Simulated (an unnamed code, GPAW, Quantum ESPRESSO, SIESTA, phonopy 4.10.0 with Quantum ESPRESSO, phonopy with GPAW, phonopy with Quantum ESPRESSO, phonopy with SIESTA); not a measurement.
# NaCl (Fm-3m): zone-centre modes from displaced atoms

Wanted: relaxed cell and Γ modes of NaCl (Fm-3m), from more than one program.

Program: Quantum ESPRESSO 7.5. Level of theory: DFT LDA, plane waves, GBRV ultrasoft pseudopotentials (first level). Results are calculated unless marked as measured.

The database entry behind the starting cell differs from later determinations by our own check (an axis about 0.4 % short against later determinations), so it need not match the best structure at ambient conditions.

**1. The structure**

The structure is cubic, space group Fm-3m (No. 225). Conventional cell: a = 5.620 Å, b = 5.620 Å, c = 5.620 Å, α = 90.00°, β = 90.00°, γ = 90.00°. Nearest to Na lie 6 Cl at 2.81 Å. Cl has 6 Na at 2.81 Å nearest. Farther neighbours and most contacts between anions are not listed.

**2. A probe with smearing**

A cheap run with smearing and empty bands tells whether the crystal has a gap, which sets the smearing width and the k meshes later on.

This step: DFT LDA, scalar-relativistic, plane waves, PAW; PAW set soft_1 (unnamed code).

Input file input.yaml:

```yaml
crystal:
  lattice:
    - [0.0, 2.81, 2.81]
    - [2.81, 0.0, 2.81]
    - [2.81, 2.81, 0.0]
  atoms:
    - { symbol: Na, position: [0.0, 0.0, 0.0] }
    - { symbol: Cl, position: [0.5, 0.5, 0.5] }
kpoints:
  mp_grid: { grid: [6, 6, 6] }
hamiltonian:
  xc: lda
  pseudopotentials: { kind: paw, paw: { folder: soft_1 }, xc_functional: pbe }
scf:
  occupations: { method: gaussian, width: 0.1 }
output:
  forces: true
  stress: true
  eigenvalues: true
```

Run with:

```
dft run input.yaml --threads 4 --pin off --max-ram 9216MiB --backend cpu --events-out ev --progress --plain --runs-dir out
```

Numbers of over 12 decimals in the logs are rounded to 6 here.

What it wrote:

```text
Engine: dft, x86_64-unknown-linux-gnu
Pseudopotentials: kind: paw
Pseudopotential: Na, paw, valence charge 9, recommended cutoff 420 eV (normal), soft_1/Na.paw
Pseudopotential: Cl, paw, valence charge 7, recommended cutoff 420 eV (normal), soft_1/Cl.paw
Functional definition: SPW92
  exchange = slater_x
  correlation = pw_c
Crystal: 2 atoms, lattice volume = 44.376 Å³
Basis set: ecut = 420 eV, 893 PW (Γ)
Bands: 12, of which v1, the nominal top of the filled ones, is band 8 counted from 1 (7 counted from 0)
Symmetry: 48 space group operations
Space group: Fm-3m (ITA 225), of the structure as read, at distance tolerance 3.5e-5 Å
k-points: 16 of 216
Non-local potential: Na, projectors of the file, l = 0: 3, l = 1: 2, l = 2: 1
Non-local potential: Cl, projectors of the file, l = 0: 2, l = 1: 2, l = 2: 1
PAW form: soft (Blöchl's): semilocal exchange-correlation on the pseudo side does not see the compensation charge
[...]
E_ewald      = -939.485157
  E_core_change = 0.331382  (= ΣΔE_core)
  E_smearing   = -0.000000  (= −TS)
  E_closure    = -0.000000  (closes the sum)
  Σ components = -2514.306467   (vs F -2514.306467, Δ=0.00e0)
--- Forces (eV/Å), atoms counted from 1 ---
  atom   1  Na    -0.00000000     0.00000000    -0.00000000
  atom   2  Cl     0.00000000    -0.00000000    -0.00000000
  max |Σ_I F_I| component: 6.89e-30 eV/Å
--- Stress (GPa, compression-positive) ---
       -2.215562       0.000000      -0.000000
       -0.000000      -2.215562      -0.000000
       -0.000000       0.000000      -2.215562
  P = ⅓ Tr σ = -2.2156 GPa (-22.156 kbar)
--- Band table (eV; the first three rows and the last of 16) ---
  k-point 0: bands = [... 4 lower, -11.7458, 0.8836, 0.8836, 0.8836, 5.6179, 11.6509, 11.6509, 11.6509]
  k-point 1: bands = [... 4 lower, -11.6595, 0.2320, 0.8102, 0.8102, 6.4631, 10.8588, 11.9330, 11.9330]
  k-point 2: bands = [... 4 lower, -11.4790, -0.7535, 0.6705, 0.6705, 7.5772, 10.6573, 11.7350, 11.7350]
  k-point 15: bands = [... 4 lower, -11.3198, -0.6461, -0.0879, 0.1200, 8.9328, 9.4279, 11.0739, 12.6036]
[key lines of the parts left out:]
SCF converged after 7 iterations
Free energy (F): -2514.306467 eV
Fermi energy:    3.251905 eV
```

Run time: 2.5 s. Hardware: 4 threads of Intel Xeon at 2.50GHz (Skylake/Cascade Lake), shared host; peak memory 0.28 GiB.

Worked out from the results:

```
pressure          : -2.216 GPa
gap on the k-mesh : 4.734 eV
volume per atom   : 22.19 Å³
```

A gap of 4.7 eV opens on this mesh, so the crystal is taken as an insulator; the start stands at -2.2 GPa.

**3. Relaxing the cell, Quantum ESPRESSO LDA**

A level has its own equilibrium cell, which is sought here; levels that aren't relaxed below take the first one's cell. Plane waves with GBRV ultrasoft potentials: the basis doesn't move with the atoms and converges with the cutoff.

This step: DFT LDA, plane waves, GBRV ultrasoft pseudopotentials (Quantum ESPRESSO 7.5).

Input file relax.py:

```python
import os
import numpy as np
from ase.io import read, write
from ase.calculators.espresso import Espresso, EspressoProfile
from ase.constraints import FixSymmetry
from ase.optimize import BFGS
from ase.filters import FrechetCellFilter

def calculator(label):
    return Espresso(profile=EspressoProfile(command='mpirun -n 4 pw.x -nk 4', pseudo_dir=os.path.abspath('pseudo')), directory=label,
                    pseudopotentials={'Na': 'Na.upf', 'Cl': 'Cl.upf'}, kpts=(6, 6, 6),
                    input_data=dict(ecutwfc=61.0, ecutrho=366.0, occupations='smearing', smearing='gaussian', degauss=0.002, conv_thr=1e-10,
                                    mixing_beta=0.7, electron_maxstep=200, tprnfor=True, tstress=True))

atoms = read('POSCAR')
atoms.set_constraint(FixSymmetry(atoms, symprec=1e-3))
atoms.calc = calculator('relax')
opt = BFGS(FrechetCellFilter(atoms), trajectory='relax.traj')
if not opt.run(fmax=0.002, steps=80):
    raise RuntimeError('relaxation not converged')
print('cell', atoms.cell.cellpar().round(4), 'volume per atom', round(atoms.get_volume() / len(atoms), 4))
```

Input file POSCAR:

```
Na Cl
 1.0000000000000000
     0.0000000000000000    2.8100000000000001    2.8100000000000001
     2.8100000000000001    0.0000000000000000    2.8100000000000001
     2.8100000000000001    2.8100000000000001    0.0000000000000000
 Na  Cl 
   1   1
Direct
  0.0000000000000000  0.0000000000000000 -0.0000000000000000
  0.5000000000000000  0.5000000000000000  0.5000000000000000
```

Run with:

```
python relax.py
```

What it wrote:

```text
[clock times left out]
Step          Energy          fmax
BFGS:    0    -1750.847786        0.293053
BFGS:    1    -1750.851316        0.272168
BFGS:    2    -1750.871061        0.035890
BFGS:    3    -1750.871402        0.003785
BFGS:    4    -1750.871404        0.000075
cell [ 3.87  3.87  3.87 60.   60.   60.  ] volume per atom 20.4926
```

The steps of the relaxation:

```csv
step,energy less that of the first step (eV),volume (Å³)
1,0.0000,44.38
2,-0.0035,44.10
3,-0.0233,40.63
4,-0.0236,41.02
5,-0.0236,40.99
```

```csv
"conventional cell, symmetrised",before,after,change
a (Å),5.620,5.473,-2.6 %
b (Å),5.620,5.473,-2.6 %
c (Å),5.620,5.473,-2.6 %
volume (Å³/atom),22.19,20.49,-7.6 %
```

Final coordinates:

```
Na Cl
1.0
     0.00000    2.73652    2.73652
     2.73652    0.00000    2.73652
     2.73652    2.73652    0.00000
Na Cl
1 1
Direct
  0.00000 0.00000 0.00000
  0.50000 0.50000 0.50000
```

Worked out from the results:

```
volume per atom : 20.49 Å³
```

The cutoff is raised for this step, since the stress converges more slowly than the forces and a low one would shrink the cell.

**4. Displaced cells, Quantum ESPRESSO LDA (own cell)**

At the zone centre all cells move alike, so single atoms of the unit cell are moved, by 0.02 Å along the few directions that symmetry leaves unlike.

Input file forces.py:

```python
import os
import numpy as np
from ase.io import read, write
from ase.calculators.espresso import Espresso, EspressoProfile
from glob import glob

def calculator(label):
    return Espresso(profile=EspressoProfile(command='mpirun -n 4 pw.x -nk 4', pseudo_dir=os.path.abspath('pseudo')), directory=label,
                    pseudopotentials={'Na': 'Na.upf', 'Cl': 'Cl.upf'}, kpts=(6, 6, 6),
                    input_data=dict(ecutwfc=45.0, ecutrho=270.0, occupations='smearing', smearing='gaussian', degauss=0.002, conv_thr=1e-10,
                                    mixing_beta=0.7, electron_maxstep=200, tprnfor=True, tstress=False))

forces = []
for name in sorted(glob('POSCAR-*')):
    atoms = read(name, format='vasp')
    atoms.calc = calculator(name.replace('POSCAR', 'disp'))
    forces.append(atoms.get_forces())
    print(name, 'energy', round(atoms.get_potential_energy(), 6), 'eV  largest force', round(float(abs(forces[-1]).max()), 5), 'eV/A', flush=True)
np.save('forces.npy', np.array(forces))
```

Input file POSCAR:

```
Na Cl
 1.0000000000000000
     0.0000000000000000    2.7365203999999999    2.7365203999999999
     2.7365203999999999    0.0000000000000000    2.7365203999999999
     2.7365203999999999    2.7365203999999999    0.0000000000000000
 Na  Cl 
   1   1
Direct
  0.0000000000000000  0.0000000000000000 -0.0000000000000000
  0.5000000000000000  0.5000000000000000  0.5000000000000000
```

Input file displace.py:

```python
import phonopy
from phonopy.interface.calculator import read_crystal_structure, write_supercells_with_displacements

cell, info = read_crystal_structure('POSCAR', interface_mode='vasp')
ph = phonopy.Phonopy(cell, supercell_matrix=[1, 1, 1], primitive_matrix='P')
ph.generate_displacements(distance=0.02)
write_supercells_with_displacements('vasp', ph.supercell, ph.supercells_with_displacements)
ph.save('phonopy_disp.yaml')
print(len(ph.supercells_with_displacements), 'displaced supercells of', len(ph.supercell), 'atoms')
```

Run with:

```
python displace.py
python forces.py
```

What it wrote:

```text
POSCAR-001 energy -1750.868004 eV  largest force 0.0259 eV/A
POSCAR-002 energy -1750.867979 eV  largest force 0.02596 eV/A
```

The largest force component is 0.026 eV/Å. The forces are taken at 45 Ry, well under the cutoff of the relaxation, so they carry a larger basis error.

**5. Force constants by phonopy, Quantum ESPRESSO LDA (own cell)**

Forces over shifts give the constants, symmetry fills in the rest, and the drift of the forces is removed so that the acoustic modes vanish at Γ.

Input file phonons.py:

```python
import numpy as np
import phonopy

ph = phonopy.load('phonopy_disp.yaml', produce_fc=False, is_nac=False)
f = np.load('forces.npy')
ph.forces = f - f.mean(axis=1, keepdims=True)
ph.produce_force_constants()
ph.symmetrize_force_constants()
ph.run_qpoints([[0, 0, 0]])
print('THz', np.round(ph.qpoints.frequencies[0], 3))
ph.set_irreps([0, 0, 0], degeneracy_tolerance=0.05)
ph.show_irreps()
```

Run with:

```
python phonons.py
```

What it wrote:

```text
THz [-0.     0.     0.     5.668  5.668  5.668]

-------------------------------
  Irreducible representations
-------------------------------
q-point: [0. 0. 0.]
Point group: m-3m
Point group at q-point: m-3m

Original rotation matrices:

     1         2         3         4         5         6
 --------  --------  --------  --------  --------  --------
  1  0  0  -1  0  0   1  1  1  -1 -1 -1   0  1  0   0 -1  0
  0  1  0   0 -1  0   0  0 -1   0  0  1   1  0  0  -1  0  0
  0  0  1   0  0 -1  -1  0  0   1  0  0  -1 -1 -1   1  1  1

     7         8         9        10        11        12
 --------  --------  --------  --------  --------  --------
  0  0 -1   0  0  1  -1 -1 -1   1  1  1   0 -1  0   0  1  0
  1  1  1  -1 -1 -1   0  0  1   0  0 -1  -1  0  0   1  0  0
  0 -1  0   0  1  0   0  1  0   0 -1  0   0  0 -1   0  0  1

    13        14        15        16        17        18
 --------  --------  --------  --------  --------  --------
  0  0  1   0  0 -1  -1  0  0   1  0  0   0  0  1   0  0 -1
 -1 -1 -1   1  1  1   0 -1  0   0  1  0   1  0  0  -1  0  0
  1  0  0  -1  0  0   1  1  1  -1 -1 -1   0  1  0   0 -1  0

    19        20        21        22        23        24
 --------  --------  --------  --------  --------  --------
 -1  0  0   1  0  0  -1 -1 -1   1  1  1   0 -1  0   0  1  0
  1  1  1  -1 -1 -1   0  1  0   0 -1  0   0  0 -1   0  0  1
  0  0 -1   0  0  1   1  0  0  -1  0  0   1  1  1  -1 -1 -1

    25        26        27        28        29        30
 --------  --------  --------  --------  --------  --------
  0  1  0   0 -1  0   0  0 -1   0  0  1   1  0  0  -1  0  0
 -1 -1 -1   1  1  1   0 -1  0   0  1  0   0  0  1   0  0 -1
  0  0  1   0  0 -1  -1  0  0   1  0  0  -1 -1 -1   1  1  1

    31        32        33        34        35        36
 --------  --------  --------  --------  --------  --------
  1  1  1  -1 -1 -1   0  1  0   0 -1  0   0  0 -1   0  0  1
[...]
37        38        39        40        41        42
 --------  --------  --------  --------  --------  --------
[...]
43        44        45        46        47        48
 --------  --------  --------  --------  --------  --------
[...]
Transformation matrix:

 0.000  0.500  0.500
 0.500  0.000  0.500
 0.500  0.500  0.000

Rotation matrices after transformation matrix:

     E         i        C4        S4       C4^2       sgh
 --------  --------  --------  --------  --------  --------
[...]
C4        S4       C4^2       sgh       C2        sgd
 --------  --------  --------  --------  --------  --------
[...]
C4^2       sgh       C2        sgd       C3        S6
 --------  --------  --------  --------  --------  --------
[...]
C2        sgd       C3        S6        C4        S4
 --------  --------  --------  --------  --------  --------
[...]
C3        S6        C2        sgd       C3        S6
 --------  --------  --------  --------  --------  --------
[...]
C4        S4        C3        S6        C4        S4
 --------  --------  --------  --------  --------  --------
[...]
0  1  0   0 -1  0   0  0  1   0  0 -1   0  0  1   0  0 -1
  1  0  0  -1  0  0   1  0  0  -1  0  0   0 -1  0   0  1  0

    C3        S6        C2        sgd       C3        S6
 --------  --------  --------  --------  --------  --------
  0 -1  0   0  1  0  -1  0  0   1  0  0   0 -1  0   0  1  0
  0  0  1   0  0 -1   0  0  1   0  0 -1   0  0 -1   0  0  1
 -1  0  0   1  0  0   0  1  0   0 -1  0   1  0  0  -1  0  0

    C2        sgd       C3        S6        C4        S4
 --------  --------  --------  --------  --------  --------
 -1  0  0   1  0  0   0  1  0   0 -1  0   1  0  0  -1  0  0
  0  0 -1   0  0  1   0  0 -1   0  0  1   0  0 -1   0  0  1
  0 -1  0   0  1  0  -1  0  0   1  0  0   0  1  0   0 -1  0

Character table:

  1 (  -0.000): T1u
    ( 3,   0.0) ( 3, 180.0) ( 1,   0.0) ( 1, 180.0) ( 1, 180.0) ( 1,   0.0)
    ( 1,   0.0) ( 1, 180.0) ( 1, 180.0) ( 1,   0.0) ( 1, 180.0) ( 1,   0.0)
    ( 1, 180.0) ( 1,   0.0) ( 1, 180.0) ( 1,   0.0) ( 0,   0.0) ( 0,   0.0)
    ( 1, 180.0) ( 1,   0.0) ( 0,   0.0) ( 0,   0.0) ( 1,   0.0) ( 1, 180.0)
    ( 0,   0.0) ( 0,   0.0) ( 1, 180.0) ( 1,   0.0) ( 0,   0.0) ( 0,   0.0)
    ( 1,   0.0) ( 1, 180.0) ( 0,   0.0) ( 0,   0.0) ( 1,   0.0) ( 1, 180.0)
    ( 0,   0.0) ( 0,   0.0) ( 1, 180.0) ( 1,   0.0) ( 0,   0.0) ( 0,   0.0)
    ( 1, 180.0) ( 1,   0.0) ( 0,   0.0) ( 0,   0.0) ( 1,   0.0) ( 1, 180.0)

  4 (   5.668): T1u
    ( 3,   0.0) ( 3, 180.0) ( 1,   0.0) ( 1, 180.0) ( 1, 180.0) ( 1,   0.0)
    ( 1,   0.0) ( 1, 180.0) ( 1, 180.0) ( 1,   0.0) ( 1, 180.0) ( 1,   0.0)
    ( 1, 180.0) ( 1,   0.0) ( 1, 180.0) ( 1,   0.0) ( 0,   0.0) ( 0,   0.0)
    ( 1, 180.0) ( 1,   0.0) ( 0,   0.0) ( 0,   0.0) ( 1,   0.0) ( 1, 180.0)
    ( 0,   0.0) ( 0,   0.0) ( 1, 180.0) ( 1,   0.0) ( 0,   0.0) ( 0,   0.0)
    ( 1,   0.0) ( 1, 180.0) ( 0,   0.0) ( 0,   0.0) ( 1,   0.0) ( 1, 180.0)
    ( 0,   0.0) ( 0,   0.0) ( 1, 180.0) ( 1,   0.0) ( 0,   0.0) ( 0,   0.0)
    ( 1, 180.0) ( 1,   0.0) ( 0,   0.0) ( 0,   0.0) ( 1,   0.0) ( 1, 180.0)
```

Numbers from this step:

```yaml
highest_optical_zone_centre_mode_no_lo_to_term: 189.1 cm⁻¹
lowest_optical_zone_centre_mode: 189.1 cm⁻¹
```

No LO-TO term; unit eigenvectors of the mass-weighted matrix. Modes at Γ, with each element's share of the kinetic energy:

```csv
mode,frequency (cm⁻¹),symmetry,Na %,Cl %
1,0.0,T1u,39,61
2,0.0,T1u,39,61
3,0.0,T1u,39,61
4,189.1,T1u,61,39
5,189.1,T1u,61,39
6,189.1,T1u,61,39
```

Displacements in mode 4 (189.1 cm⁻¹), the largest set to 1:
```
Na1  0.00  0.00  1.00
Cl2  0.00  0.00 -0.65
```

The lowest optical mode at Γ lies at 189 cm⁻¹.

**6. The level's own cell, GPAW LDA**

A level has its own equilibrium cell, which is sought here; levels that aren't relaxed below take the first one's cell. Plane waves don't move with the atoms and converge with the cutoff; the PAW setups add fixed atomic parts.

This step: DFT LDA, scalar-relativistic, plane waves, GPAW PAW setups (GPAW 26.7.0).

Input file relax.py:

```python
import os
import numpy as np
from ase.io import read, write
from gpaw import GPAW, PW, FermiDirac
from ase.constraints import FixSymmetry
from ase.optimize import BFGS
from ase.filters import FrechetCellFilter

def calculator(label):
    return GPAW(mode=PW(850), xc='LDA', kpts={'size': (8, 8, 8), 'gamma': True}, occupations=FermiDirac(0.01),
                convergence={'forces': 1e-4, 'density': 1e-7}, maxiter=200, txt=label + '.txt')

atoms = read('POSCAR')
atoms.set_constraint(FixSymmetry(atoms, symprec=1e-3))
atoms.calc = calculator('relax')
opt = BFGS(FrechetCellFilter(atoms), trajectory='relax.traj')
if not opt.run(fmax=0.002, steps=80):
    raise RuntimeError('relaxation not converged')
print('cell', atoms.cell.cellpar().round(4), 'volume per atom', round(atoms.get_volume() / len(atoms), 4))
```

POSCAR is that of step 4.

Run with:

```
mpirun -n 4 gpaw python relax.py
```

What it wrote:

```text
[clock times left out]
Step          Energy          fmax
BFGS:    0       -7.404177        0.001348
cell [ 3.87  3.87  3.87 60.   60.   60.  ] volume per atom 20.4926
cell [ 3.87  3.87  3.87 60.   60.   60.  ] volume per atom 20.4926
cell [ 3.87  3.87  3.87 60.   60.   60.  ] volume per atom 20.4926
cell [ 3.87  3.87  3.87 60.   60.   60.  ] volume per atom 20.4926
```

Little changed from the start: no atom moved by 0.005 Å and no cell edge by 0.1 %.

Its volume is that of the first level within 0.05 %. The cutoff is raised for this step, since the stress converges more slowly than the forces and a low one would shrink the cell.

**7. Displaced cells, GPAW LDA (own cell)**

Input file forces.py:

```python
import os
import numpy as np
from ase.io import read, write
from gpaw import GPAW, PW, FermiDirac
from glob import glob
from ase.parallel import parprint, world

def calculator(label):
    return GPAW(mode=PW(650), xc='LDA', kpts={'size': (8, 8, 8), 'gamma': True}, occupations=FermiDirac(0.01),
                convergence={'forces': 1e-4, 'density': 1e-7}, maxiter=200, txt=label + '.txt')

forces = []
for name in sorted(glob('POSCAR-*')):
    atoms = read(name, format='vasp')
    atoms.calc = calculator(name.replace('POSCAR', 'disp'))
    forces.append(atoms.get_forces())
    parprint(name, 'energy', round(atoms.get_potential_energy(), 6), 'eV  largest force', round(float(abs(forces[-1]).max()), 5), 'eV/A', flush=True)
if world.rank == 0:
    np.save('forces.npy', np.array(forces))
```

POSCAR is that of step 6.

displace.py is that of step 4.

Run with:

```
python displace.py
mpirun -n 4 gpaw python forces.py
```

What it wrote:

```text
POSCAR-001 energy -7.400663 eV  largest force 0.02566 eV/A
POSCAR-002 energy -7.400663 eV  largest force 0.02566 eV/A
```

Numbers from this step:

```
net force left over, by displaced cell : 0, 0 eV/Å
```

The largest force component is 0.026 eV/Å. The forces are taken at 650 eV, well under the cutoff of the relaxation, so they carry a larger basis error.

(Part 1 of 2 ends here.)

[Host names and launcher messages were left out of these logs when they were recorded.]

[Logs are printed without paths, hosts, clocks, repeated set-up lines and the standing remarks that a program may print on its own settings, such as how far it seeks lower states.]

[Hosts, paths, dates, database ids (printed as entryN), source tags and the programs' standing remarks are cut or masked in the printed files.]
